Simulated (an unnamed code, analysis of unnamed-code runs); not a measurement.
**Hyperfine coupling of the V_K centre in CaF2 (r2SCAN)**

Subject: V_K centre in CaF2. Wanted: its hyperfine coupling, in one set-up (r2SCAN, 108-site cell, r2SCAN lattice, 500 eV, k: the single point 1/4 1/4 1/4). The model is a cell of 108 host atoms. The isotropic coupling follows from the spin density at the nucleus, the nuclear g-factor and the total spin. A meta-GGA costs about twice a GGA and mends lattice constants and part of the gap.

**The experiment.** 19F of the F2- molecule, contact part, printed as 267 G: 748.3 MHz, by EPR (spin resonance) (quoted in “Geometry and charge distribution of H centres in the fluorite structure”, 1981, S Parker, K S Song, C R A Catlow and A M Stoneham, quoting earlier work (1974)).

Calculated with the unnamed code; plane-wave PAW DFT, r2SCAN; relaxation of all atoms of a defect supercell.

**1. Set-up**

The cell holds 108 atoms: 36 Ca and 72 F. Its edges and angles: a = 11.537 Å, b = 11.537 Å, c = 15.383 Å, α = 60.0°, β = 60.0°, γ = 60.0°. It derives from CaF2 (space group Fm-3m). Nearest the centre at fractional (0.333, 0.333, 0.625): F9 at 0.97 Å, F56 at 0.97 Å, Ca55 at 1.92 Å, Ca58 at 1.92 Å, F44 at 3.04 Å, F20 at 3.04 Å, F42 at 3.04 Å, F47 at 3.04 Å. The cell carries charge +1.

The host's primitive cell comes from a first run (plane-wave PAW DFT, r2SCAN; relaxation of the host's cell and atoms): vectors of 3.846, 3.846 and 3.846 Å. That is 13.41 Å³ an atom, 1.3 % under the diffraction cell's volume. The supercell is built on it.

**2. Relaxation, charge +1**

Every later number rests on the structure around the defect, so the atoms are relaxed at the host's lattice first.

Contents of relax/input.yaml:

```yaml
relax:
  f_tol: 0.02
  max_steps: 80
  escape_saddle: false
crystal:
  lattice:
    - [0.0, 8.15821293, 8.15821293]
    - [8.15821293, 0.0, 8.15821293]
    - [10.87761723, 10.87761723, 0.0]
  atoms:
    - { symbol: Ca, position: [0.0, 0.0, 0.0] }
    - { symbol: F, position: [0.083333333, 0.083333333, 0.0625] }
[... 3 atom lines left out ...]
    - { symbol: F, position: [0.25, 0.25, 0.4375] }
[... 2 atom lines left out ...]
    - { symbol: F, position: [0.273932937, 0.273932937, 0.669550297] }
[... 1 atom line left out ...]
    - { symbol: F, position: [0.083333333, 0.083333333, 0.8125] }
    - { symbol: F, position: [0.25, 0.25, 0.9375] }
    - { symbol: Ca, position: [0.0, 0.333333333, 0.0] }
[... 4 atom lines left out ...]
    - { symbol: F, position: [0.25, 0.583333333, 0.4375] }
    - { symbol: Ca, position: [0.0, 0.333333333, 0.5] }
    - { symbol: F, position: [0.083333333, 0.416666667, 0.5625] }
    - { symbol: F, position: [0.25, 0.583333333, 0.6875] }
    - { symbol: Ca, position: [0.0, 0.333333333, 0.75] }
    - { symbol: F, position: [0.083333333, 0.416666667, 0.8125] }
[... 7 atom lines left out ...]
    - { symbol: Ca, position: [0.0, 0.666666667, 0.5] }
    - { symbol: F, position: [0.083333333, 0.75, 0.5625] }
    - { symbol: F, position: [0.25, 0.916666667, 0.6875] }
    - { symbol: Ca, position: [0.0, 0.666666667, 0.75] }
[... 1 atom line left out ...]
    - { symbol: F, position: [0.25, 0.916666667, 0.9375] }
    - { symbol: Ca, position: [0.333333333, 0.0, 0.0] }
[... 4 atom lines left out ...]
    - { symbol: F, position: [0.583333333, 0.25, 0.4375] }
    - { symbol: Ca, position: [0.333333333, 0.0, 0.5] }
    - { symbol: F, position: [0.416666667, 0.083333333, 0.5625] }
    - { symbol: F, position: [0.583333333, 0.25, 0.6875] }
    - { symbol: Ca, position: [0.333333333, 0.0, 0.75] }
    - { symbol: F, position: [0.416666667, 0.083333333, 0.8125] }
[... 5 atom lines left out ...]
    - { symbol: F, position: [0.416666667, 0.416666667, 0.3125] }
    - { symbol: F, position: [0.583333333, 0.583333333, 0.4375] }
    - { symbol: Ca, position: [0.333333333, 0.333333333, 0.5] }
    - { symbol: F, position: [0.392733729, 0.392733729, 0.580449703] }
[... 1 atom line left out ...]
    - { symbol: Ca, position: [0.333333333, 0.333333333, 0.75] }
    - { symbol: F, position: [0.416666667, 0.416666667, 0.8125] }
[... 4 atom lines left out ...]
    - { symbol: Ca, position: [0.333333333, 0.666666667, 0.25] }
    - { symbol: F, position: [0.416666667, 0.75, 0.3125] }
[... 1 atom line left out ...]
    - { symbol: Ca, position: [0.333333333, 0.666666667, 0.5] }
    - { symbol: F, position: [0.416666667, 0.75, 0.5625] }
    - { symbol: F, position: [0.583333333, 0.916666667, 0.6875] }
[... 9 atom lines left out ...]
    - { symbol: Ca, position: [0.666666667, 0.0, 0.5] }
    - { symbol: F, position: [0.75, 0.083333333, 0.5625] }
    - { symbol: F, position: [0.916666667, 0.25, 0.6875] }
    - { symbol: Ca, position: [0.666666667, 0.0, 0.75] }
[... 1 atom line left out ...]
    - { symbol: F, position: [0.916666667, 0.25, 0.9375] }
[... 3 atom lines left out ...]
    - { symbol: Ca, position: [0.666666667, 0.333333333, 0.25] }
    - { symbol: F, position: [0.75, 0.416666667, 0.3125] }
[... 1 atom line left out ...]
    - { symbol: Ca, position: [0.666666667, 0.333333333, 0.5] }
    - { symbol: F, position: [0.75, 0.416666667, 0.5625] }
    - { symbol: F, position: [0.916666667, 0.583333333, 0.6875] }
    - { symbol: Ca, position: [0.666666667, 0.333333333, 0.75] }
[... 13 atom lines left out ...]
    - { symbol: F, position: [0.916666667, 0.916666667, 0.9375] }
total_charge: 1
basis:
  ecutwfc: 500
  xc_grid: 2
hamiltonian:
  xc: r2scan
kpoints:
  mp_grid: { grid: [1, 1, 1], shift: [0.25, 0.25, 0.25] }
magnetization:
  spin_polarized: true
  initial_magnetization: 1
  spin_locking: { lock_magnetization: hard }
scf:
  occupations: { method: fermi_dirac, width: 0.01 }
  max_iter: 120
output:
  forces: true
checkpoint:
  write: "../relax.run"
  compress: false
  write_wavefunctions: true
  write_every: 100000
```

Command:

```bash
dft run input.yaml --threads 4 --pin off --max-ram 14131MiB --backend cpu --events-out ev --progress --plain --runs-dir out
```

Numbers of over 12 decimals in the logs are rounded to 6 here.

The log of the run:

```text
[... repeated set-up lines and file paths are left out, and long positions are rounded to six places ...]
Warning: This run holds its total moment fixed (magnetization.spin_locking.lock_magnetization: hard) and mixes its density by anderson or broyden (scf.mixing.algorithm, typed or taken by auto). [...]
Engine: dft, aarch64-unknown-linux-gnu
Pseudopotentials: kind: paw
Pseudopotential: Ca, paw, valence charge 10, recommended cutoff 500 eV (meta_gga), Ca.paw
Pseudopotential: F, paw, valence charge 7, recommended cutoff 500 eV (meta_gga), F.paw
Functional definition: r2SCAN
  parameter k0 = 0.174
  parameter k1 = 0.065
  parameter a1 = 4.9479
  exchange = r2scan_x(k0 = k0, k1 = k1, a1 = a1)
  correlation = r2scan_c
Crystal: 108 atoms, lattice volume = 1447.951 Å³
Basis set: ecut = 500 eV, 36685 PW (Γ), exchange–correlation on 180×180×240 points (8 copies of the dense FFT grid, shifted against one another)
Bands: 540, of which v1, the nominal top of the filled ones, is band 432 counted from 1 (431 counted from 0)
Symmetry: 4 space group operations
Space group: C2/m (ITA 12), of the structure as read, at distance tolerance 1.1e-4 Å
Magnetic group: BNS 12.58 (UNI 65), of the structure as read, at distance tolerance 1.1e-4 Å
k-points: 1
Non-local potential: Ca, projectors of the file, l = 0: 3, l = 1: 2, l = 2: 2
Non-local potential: F, projectors of the file, l = 0: 2, l = 1: 2, l = 2: 1
PAW form: soft (Blöchl's): semilocal exchange-correlation on the pseudo side does not see the compensation charge
PAW frozen core: Ca, regenerated for the run's functional (the file was generated under x = pbe(κ = 0.804, μ = 0.219515), c = pbe(β = 0.066725))
PAW frozen core: F, regenerated for the run's functional (the file was generated under x = pbe(κ = 0.804, μ = 0.219515), c = pbe(β = 0.066725))
PAW one-centre angular grid: Ca, 302 points (default); XC on 160 Gauss nodes
PAW one-centre angular grid: F, 302 points (default); XC on 160 Gauss nodes
Initial density: superposition of atomic densities (chi_scale 0.1, normalization cell, long waves kept (reshape's long-wave potential 0.05 eV rms))
Starting moments: Σ|m| = 1 μB on 108 of 108 sites
Initial wavefunctions: pseudopotential atomic-orbital guess
Functional: x = r2scan, c = r2scan; τ floored in thin density (d = 2e-4 eV/Å³)
SCF iter   1: F=—  HF=-124217.460094 eV  |F-HF|=—  |Δ(HF+E_count)|=         —  Δρ=6.79e-2 (↑6.51e-2 ↓6.79e-2)  dr2=2.52e2  dr2_τ=1.37e0  dr2_m=8.60e-1  M=1.000 μB ∫|m|=1.122 μB  β_m=1.20  ethr=3.10e-3  ⟨swp⟩=11.0  Hψ=6124  notcnv=0
preconditioner: auto → Resta (q_TF=auto, 2.503 Å⁻¹)  ε∞=3.6  [insulator: Δε(μ)=1.022 eV  Ē_g=16.988 eV  σ=0.010 eV  W_gap=1.00  n_scr=386 (ndim 8)  ℏωp=27.4 eV  f_vac=0.000  D(μ)=0.00/eV (n_scr^D=0)  ε∞_Penn≈3.6]
spin=Collinear: Resta preconditioning applied to the charge; magnetization (m = ρ↑ − ρ↓) channel mixes plain (no charge-response kernel on spin).
SCF iter   2: F=—  HF=-124157.138925 eV  |F-HF|=—  |Δ(HF+E_count)|=    6.03e1  Δρ=2.80e-2 (↑2.80e-2 ↓2.80e-2)  dr2=6.48e1  dr2_τ=7.43e-1  dr2_m=3.32e-3  M=1.000 μB ∫|m|=1.140 μB  β_m=1.20  ethr=3.10e-3  ⟨swp⟩=5.0  Hψ=2155  notcnv=0  defer=204  κ⁻¹=1.0e0(r=1)
SCF iter   3: F=—  HF=-124138.046514 eV  |F-HF|=—  |Δ(HF+E_count)|=    1.91e1  Δρ=2.14e-2 (↑1.41e-2 ↓2.14e-2)  dr2=2.05e1  dr2_τ=1.94e-1  dr2_m=9.31e-1  M=1.000 μB ∫|m|=1.244 μB  β_m=1.20  ethr=3.10e-3  ⟨swp⟩=5.5  Hψ=2597  notcnv=0  defer=202  κ⁻¹=8.8e-2(r=2)
SCF iter   4: F=—  HF=-124135.326773 eV  |F-HF|=—  |Δ(HF+E_count)|=    2.72e0  Δρ=1.58e-2 (↑1.11e-2 ↓1.58e-2)  dr2=9.75e0  dr2_τ=1.19e-1  dr2_m=9.90e-1  M=1.000 μB ∫|m|=1.176 μB  β_m=1.20  ethr=2.38e-3  ⟨swp⟩=3.5  Hψ=2061  notcnv=0  defer=202  κ⁻¹=5.0e-2(r=3)
SCF iter   5: F=—  HF=-124133.951970 eV  |F-HF|=—  |Δ(HF+E_count)|=    1.37e0  Δρ=1.14e-2 (↑5.78e-3 ↓1.14e-2)  dr2=3.78e0  dr2_τ=7.17e-2  dr2_m=3.13e-1  M=1.000 μB ∫|m|=1.198 μB  β_m=1.20  ethr=1.13e-3  ⟨swp⟩=5.5  Hψ=2150  notcnv=0  defer=202  κ⁻¹=1.2e-2(r=4)
SCF iter   6: F=—  HF=-124133.793964 eV  |F-HF|=—  |Δ(HF+E_count)|=   1.58e-1  Δρ=9.30e-3 (↑3.94e-3 ↓9.30e-3)  dr2=1.94e0  dr2_τ=4.04e-2  dr2_m=2.27e-1  M=1.000 μB ∫|m|=1.176 μB  β_m=1.20  ethr=4.38e-4  ⟨swp⟩=8.5  Hψ=1727  notcnv=0  defer=202  κ⁻¹=3.7e-3(r=5)
SCF iter   7: F=—  HF=-124133.848846 eV  |F-HF|=—  |Δ(HF+E_count)|=   5.49e-2  Δρ=8.68e-3 (↑2.70e-3 ↓8.68e-3)  dr2=1.48e0  dr2_τ=2.76e-2  dr2_m=2.31e-1  M=1.000 μB ∫|m|=1.172 μB  β_m=1.20  ethr=2.25e-4  ⟨swp⟩=6.0  Hψ=1895  notcnv=0  defer=203  κ⁻¹=1.0e-3(r=6)
SCF iter   8: F=—  HF=-124133.936893 eV  |F-HF|=—  |Δ(HF+E_count)|=   8.80e-2  Δρ=1.04e-2 (↑8.67e-4 ↓1.04e-2)  dr2=1.89e0  dr2_τ=3.06e-2  dr2_m=3.69e-1  M=1.000 μB ∫|m|=1.197 μB  β_m=1.20  ethr=1.72e-4  ⟨swp⟩=7.0  Hψ=1899  notcnv=0  defer=203  κ⁻¹=2.7e-4(r=7)
SCF iter   9: F=—  HF=-124133.873785 eV  |F-HF|=—  |Δ(HF+E_count)|=   6.31e-2  Δρ=1.20e-3 (↑5.58e-4 ↓1.20e-3)  dr2=2.77e-2  dr2_τ=7.59e-4  dr2_m=4.78e-3  M=1.000 μB ∫|m|=1.128 μB  β_m=1.20  ethr=1.72e-4  ⟨swp⟩=4.5  Hψ=1874  notcnv=0  defer=203  κ⁻¹=1.3e-4(r=8)
SCF iter  10: F=—  HF=-124133.880048 eV  |F-HF|=—  |Δ(HF+E_count)|=   6.26e-3  Δρ=2.33e-3 (↑4.32e-4 ↓2.33e-3)  dr2=1.00e-1  dr2_τ=1.60e-3  dr2_m=1.73e-2  M=1.000 μB ∫|m|=1.133 μB  β_m=1.20  ethr=3.21e-6  ⟨swp⟩=6.5  Hψ=1537  notcnv=0  defer=203  κ⁻¹=2.4e-5(r=8)
SCF iter  11: F=—  HF=-124133.887032 eV  |F-HF|=—  |Δ(HF+E_count)|=   6.98e-3  Δρ=3.32e-3 (↑2.08e-4 ↓3.32e-3)  dr2=2.08e-1  dr2_τ=2.95e-3  dr2_m=3.64e-2  M=1.000 μB ∫|m|=1.133 μB  β_m=1.20  ethr=3.21e-6  ⟨swp⟩=7.0  Hψ=1542  notcnv=0  defer=203  κ⁻¹=4.2e-5(r=8)
SCF iter  12: F=—  HF=-124133.886559 eV  |F-HF|=—  |Δ(HF+E_count)|=   4.73e-4  Δρ=1.97e-3 (↑1.01e-4 ↓1.97e-3)  dr2=7.14e-2  dr2_τ=1.06e-3  dr2_m=1.27e-2  M=1.000 μB ∫|m|=1.131 μB  β_m=1.20  ethr=3.21e-6  ⟨swp⟩=3.5  Hψ=1691  notcnv=0  defer=202  κ⁻¹=3.8e-5(r=8)
SCF iter  13: F=—  HF=-124133.885962 eV  |F-HF|=—  |Δ(HF+E_count)|=   5.98e-4  Δρ=1.02e-3 (↑3.77e-5 ↓1.02e-3)  dr2=1.94e-2  dr2_τ=2.74e-4  dr2_m=3.43e-3  M=1.000 μB ∫|m|=1.129 μB  β_m=1.20  ethr=3.21e-6  ⟨swp⟩=3.0  Hψ=1501  notcnv=0  defer=202  κ⁻¹=3.2e-6(r=8)
SCF iter  14: F=—  HF=-124133.885780 eV  |F-HF|=—  |Δ(HF+E_count)|=   1.82e-4  Δρ=4.52e-4 (↑2.61e-5 ↓4.52e-4)  dr2=3.82e-3  dr2_τ=5.50e-5  dr2_m=6.69e-4  M=1.000 μB ∫|m|=1.128 μB  β_m=1.20  ethr=2.25e-6  ⟨swp⟩=2.0  Hψ=1067  notcnv=0  defer=202  κ⁻¹=5.2e-7(r=8)
SCF iter  15: F=—  HF=-124133.885778 eV  |F-HF|=—  |Δ(HF+E_count)|=   1.34e-6  Δρ=2.08e-5 (↑1.43e-5 ↓2.08e-5)  dr2=1.02e-5  dr2_τ=4.97e-7  dr2_m=7.75e-7  M=1.000 μB ∫|m|=1.128 μB  β_m=1.20  ethr=4.43e-7  ⟨swp⟩=1.0  Hψ=878  notcnv=0  defer=202  κ⁻¹=2.5e-7(r=8)
[...]
SCF iter   4: F=—  HF=-124135.116373 eV  |F-HF|=—  |Δ(HF+E_count)|=   1.67e-3  Δρ=2.22e-4 (↑2.10e-4 ↓2.22e-4)  dr2=1.92e-3  dr2_τ=7.09e-5  dr2_m=6.35e-5  M=1.000 μB ∫|m|=1.142 μB  β_m=1.20  ethr=1.15e-6  ⟨swp⟩=2.0  Hψ=1524  notcnv=0  defer=206  κ⁻¹=8.6e-3(r=3)
SCF iter   5: F=—  HF=-124135.116228 eV  |F-HF|=—  |Δ(HF+E_count)|=   1.45e-4  Δρ=1.01e-4 (↑1.01e-4 ↓9.61e-5)  dr2=3.17e-4  dr2_τ=1.41e-5  dr2_m=5.72e-6  M=1.000 μB ∫|m|=1.142 μB  β_m=1.20  ethr=2.22e-7  ⟨swp⟩=2.0  Hψ=1288  notcnv=0  defer=206  κ⁻¹=1.8e-3(r=4)
SCF iter   6: F=—  HF=-124135.116231 eV  |F-HF|=—  |Δ(HF+E_count)|=   2.54e-6  Δρ=5.85e-5 (↑5.66e-5 ↓5.85e-5)  dr2=1.09e-4  dr2_τ=4.28e-6  dr2_m=3.94e-7  M=1.000 μB ∫|m|=1.142 μB  β_m=1.20  ethr=3.68e-8  ⟨swp⟩=2.5  Hψ=1711  notcnv=0  defer=206  κ⁻¹=1.5e-4(r=5)
SCF iter   7: F=—  HF=-124135.116234 eV  |F-HF|=—  |Δ(HF+E_count)|=   3.76e-6  Δρ=2.51e-5 (↑2.18e-5 ↓2.51e-5)  dr2=1.94e-5  dr2_τ=8.09e-7  dr2_m=5.36e-7  M=1.000 μB ∫|m|=1.142 μB  β_m=1.20  ethr=1.27e-8  ⟨swp⟩=2.5  Hψ=1414  notcnv=0  defer=206  κ⁻¹=5.1e-5(r=6)
SCF iter   8: F=—  HF=-124135.116696 eV  |F-HF|=—  |Δ(HF+E_count)|=   4.62e-4  Δρ=1.17e-5 (↑1.09e-5 ↓1.17e-5)  dr2=3.65e-6  dr2_τ=1.48e-7  dr2_m=1.05e-7  M=1.000 μB ∫|m|=1.142 μB  β_m=1.20  ethr=2.25e-9  ⟨swp⟩=2.5  Hψ=1906  notcnv=0  defer=206  κ⁻¹=1.2e-5(r=7)
SCF iter   9: F=—  HF=-124135.116697 eV  |F-HF|=—  |Δ(HF+E_count)|=   1.37e-6  Δρ=7.38e-6 (↑7.38e-6 ↓7.21e-6)  dr2=1.25e-6  dr2_τ=5.58e-8  dr2_m=1.22e-8  M=1.000 μB ∫|m|=1.142 μB  β_m=1.20  ethr=4.23e-10  ⟨swp⟩=1.5  Hψ=1074  notcnv=0  defer=206  κ⁻¹=2.4e-6(r=8)
SCF iter  10: F=—  HF=-124135.116698 eV  |F-HF|=—  |Δ(HF+E_count)|=   7.30e-7  Δρ=3.19e-6 (↑3.17e-6 ↓3.19e-6)  dr2=2.39e-7  dr2_τ=1.09e-8  dr2_m=3.92e-9  M=1.000 μB ∫|m|=1.142 μB  β_m=1.20  ethr=1.45e-10  ⟨swp⟩=2.0  Hψ=1504  notcnv=0  defer=206  κ⁻¹=1.9e-5(r=8)
SCF iter  11: F=-124135.116698 eV  HF=-124135.116698 eV  |F-HF|=2.42e-8  |Δ(HF+E_count)|=   1.68e-7  Δρ=1.24e-6 (↑1.24e-6 ↓1.18e-6)  dr2=4.60e-8  dr2_τ=1.28e-9  dr2_m=3.16e-10  M=1.000 μB ∫|m|=1.142 μB  ethr=1.16e-11  ⟨swp⟩=3.0  Hψ=2593  notcnv=0
SCF 5 converged in 11 iterations: F = -124135.116698 eV  dr2 = 4.60e-8
relax step   5: F+E_penalty+E_count = -124135.11669830 eV  Δ(F+E_penalty+E_count) = -2.040e-2 eV  max|allowed force component| = 1.961e-2 eV/Å  Δτ_max = 0.0295 Å  (11 SCF iters, accepted)
NSCF: frozen V_eff on 1 k-points
the band table was solved once a step of the walk had ended and its energy, with any forces and stress, was formed, with the checks that follow a solve (4176 applications of the Hamiltonian). They found nothing against the state; [...]
iter 1 solved again at ethr=5.32e-12 eV; its pass at ethr=3.10e-3 eV (dr2=4.59e-8 eV) is discarded
SCF iter   1: F=—  HF=-124135.116698 eV  |F-HF|=—  |Δ(HF+E_count)|=         —  Δρ=1.24e-6 (↑1.24e-6 ↓1.18e-6)  dr2=4.60e-8  dr2_τ=1.28e-9  dr2_m=3.16e-10  M=1.000 μB ∫|m|=1.142 μB  β_m=1.20  ethr=5.32e-12  ⟨swp⟩=1.0  Hψ=2996  notcnv=0
SCF iter   2: F=-124135.116698 eV  HF=-124135.116698 eV  |F-HF|=1.75e-8  |Δ(HF+E_count)|=   1.09e-8  Δρ=8.79e-7 (↑8.49e-7 ↓8.79e-7)  dr2=2.56e-8  dr2_τ=6.17e-10  dr2_m=5.78e-11  M=1.000 μB ∫|m|=1.142 μB  ethr=5.32e-12  ⟨swp⟩=2.0  Hψ=1901  notcnv=0
SCF 6 converged in 2 iterations: F = -124135.116698 eV  dr2 = 2.56e-8
NSCF: frozen V_eff on 1 k-points
the band table was solved once a step of the walk had ended and its energy, with any forces and stress, was formed, with the checks that follow a solve (3038 applications of the Hamiltonian). They found nothing against the state; [...]
SCF converged after 2 iterations
Stability not checked: this state was not tested for a lower state beside it, because the mixer in use, unlike msr1, does not test its closes by its own steps (another_mixer; see scf.mixing.algorithm and scf.lower_state_search)
Magnetization: 1.0000 μB (432.0000 up, 431.0000 down)
Absolute magnetization: 1.1424 μB (∫|ρ↑−ρ↓|, with the PAW one-centre terms)
Spin contamination: 0.0003 ħ² per cell (⟨S²⟩ above its minimum at these occupations)
Per-site moments (μB) at R_I (Å): [(-0.000473985, 0.970950), (0.014667, 0.970950), (0.014491, 0.971253), [... 105 left out ...]
Free energy (F): -124135.116698 eV
Harris-Foulkes:  -124135.116698 eV  (|F-HF|=1.75e-8)
Internal energy: -124135.109098 eV  (E = F + TS)
E sigma→0 (E₀):  -124135.112898 eV
Entropy (-TS):   -0.007600 eV (-0.070 meV/atom)
Fermi energy:    2.778590 (↑ 6.910560, ↓ 2.777225) eV
--- Per-component energies (eV) ---
  E_band       = -7443.450637
  E_kinetic    = 25077.133267
  E_local      = -64059.995492  (includes V_loc(G=0)·N_el)
  E_nonlocal   = 7501.739625
  E_hartree    = 22823.493923
  E_xc         = -10699.219639
  E_vxc        = -15446.579618  (∫ρ·V_xc dr)
  E_paw        = -45715.358643  (= ΣΔE_a)
  E_vpaw       = -7202.635228  (= ΣTr[D̂ρ^β])
  E_aug_tail   = 0.077131  (compensation charges beyond the density's cutoff)
  E_vtau       = 1039.823258  (kinetic-family band-sum trace: ∫τ·v_τ [+ j·A + Jᵃ·Aᵃ] dr)
  E_ewald      = -59052.775130
  E_core_change = -10.204140  (= ΣΔE_core)
  E_smearing   = -0.007600  (= −TS)
  E_closure    = 0.000000  (closes the sum)
  E_deformation_potential = 15.265464  (in the stress; not in F)
  Σ components = -124135.116698   (vs F -124135.116698, Δ=0.00e0)
--- Forces (eV/Å), atoms counted from 1 ---
  atom   1  Ca    -0.00174781    -0.00174781    -0.00038424
  atom   2  F     -0.00211815    -0.00211815     0.00037671
  [... 6 atoms left out ...]
  atom   9  F     -0.00156381    -0.00156381    -0.00588114
  [... 8 atoms left out ...]
  atom  18  F      0.00003737    -0.00397883     0.00172628
  [... 1 atom left out ...]
  atom  20  F     -0.00328299    -0.00637836    -0.00604502
  [... 2 atoms left out ...]
  atom  23  F      0.00397883    -0.00003737    -0.00172628
  [... 18 atoms left out ...]
  atom  42  F     -0.00397883     0.00003737     0.00172628
  [... 1 atom left out ...]
  atom  44  F     -0.00637836    -0.00328299    -0.00604502
  [... 2 atoms left out ...]
  atom  47  F     -0.00003737     0.00397883    -0.00172628
  [... 7 atoms left out ...]
  atom  55  Ca     0.00700820     0.00700820     0.00754505
  atom  56  F      0.00156381     0.00156381     0.00588114
  [... 1 atom left out ...]
  atom  58  Ca    -0.00700820    -0.00700820    -0.00754505
  [... 50 atoms left out ...]
  max |Σ_I F_I| component: 7.37e-18 eV/Å
--- Band table (eV) ---
  k-point 0 ↑: bands = ["-34.2965", "-34.2820", "-34.2797", "-34.2786", [... 532 left out ...] "13.8362", "13.8364", "13.9974", "13.9974"]
  k-point 0 ↓: bands = ["-34.2972", "-34.2827", "-34.2804", "-34.2794", [... 532 left out ...] "13.8377", "13.8379", "13.9990", "13.9991"]
--- Relaxed structure (5 steps of the walk, 5 accepted, 0 SCFs on fresh bases) ---
  F+E_penalty+E_count = -124135.11669830 eV   max|allowed force component| = 1.961e-2 eV/Å
  atoms:
    - { symbol: Ca, position: [1.760706780662151e-5, 1.7607067806621455e-5, 6.40384282554668e-5] }
    - { symbol: F, position: [0.083219, 0.083219, 0.062662] }
    [... 6 atoms left out ...]
    - { symbol: F, position: [0.250076, 0.250076, 0.687477] }
    [... 8 atoms left out ...]
    - { symbol: F, position: [0.250038, 0.583328, 0.437517] }
    [... 1 atom left out ...]
    - { symbol: F, position: [0.083360, 0.416663, 0.562557] }
    [... 2 atoms left out ...]
    - { symbol: F, position: [0.083338, 0.416629, 0.812483] }
    [... 18 atoms left out ...]
    - { symbol: F, position: [0.583328, 0.250038, 0.437517] }
    [... 1 atom left out ...]
    - { symbol: F, position: [0.416663, 0.083360, 0.562557] }
    [... 2 atoms left out ...]
    - { symbol: F, position: [0.416629, 0.083338, 0.812483] }
    [... 7 atoms left out ...]
    - { symbol: Ca, position: [0.333303, 0.333303, 0.499968] }
    - { symbol: F, position: [0.416591, 0.416591, 0.562523] }
    [... 1 atom left out ...]
    - { symbol: Ca, position: [0.333363, 0.333363, 0.750032] }
    [... 50 atoms left out ...]
```

Run time: 11 min. Hardware: 4 threads of Arm Neoverse V1, shared host; peak memory 9.1 GiB; 43 min of CPU time.

(Part 1 of 2 ends here.)

[Logs are printed without paths, hosts, clocks, repeated set-up lines and the standing remarks that a program may print on its own settings, such as how far it seeks lower states.]

[Hosts, paths, dates, database ids (printed as entryN), source tags and the programs' standing remarks are cut or masked in the printed files.]

[For some hosts the program warned that the k-mesh of the response run may be too coarse for force constants and the static dielectric constant; such warnings are not shown here.]
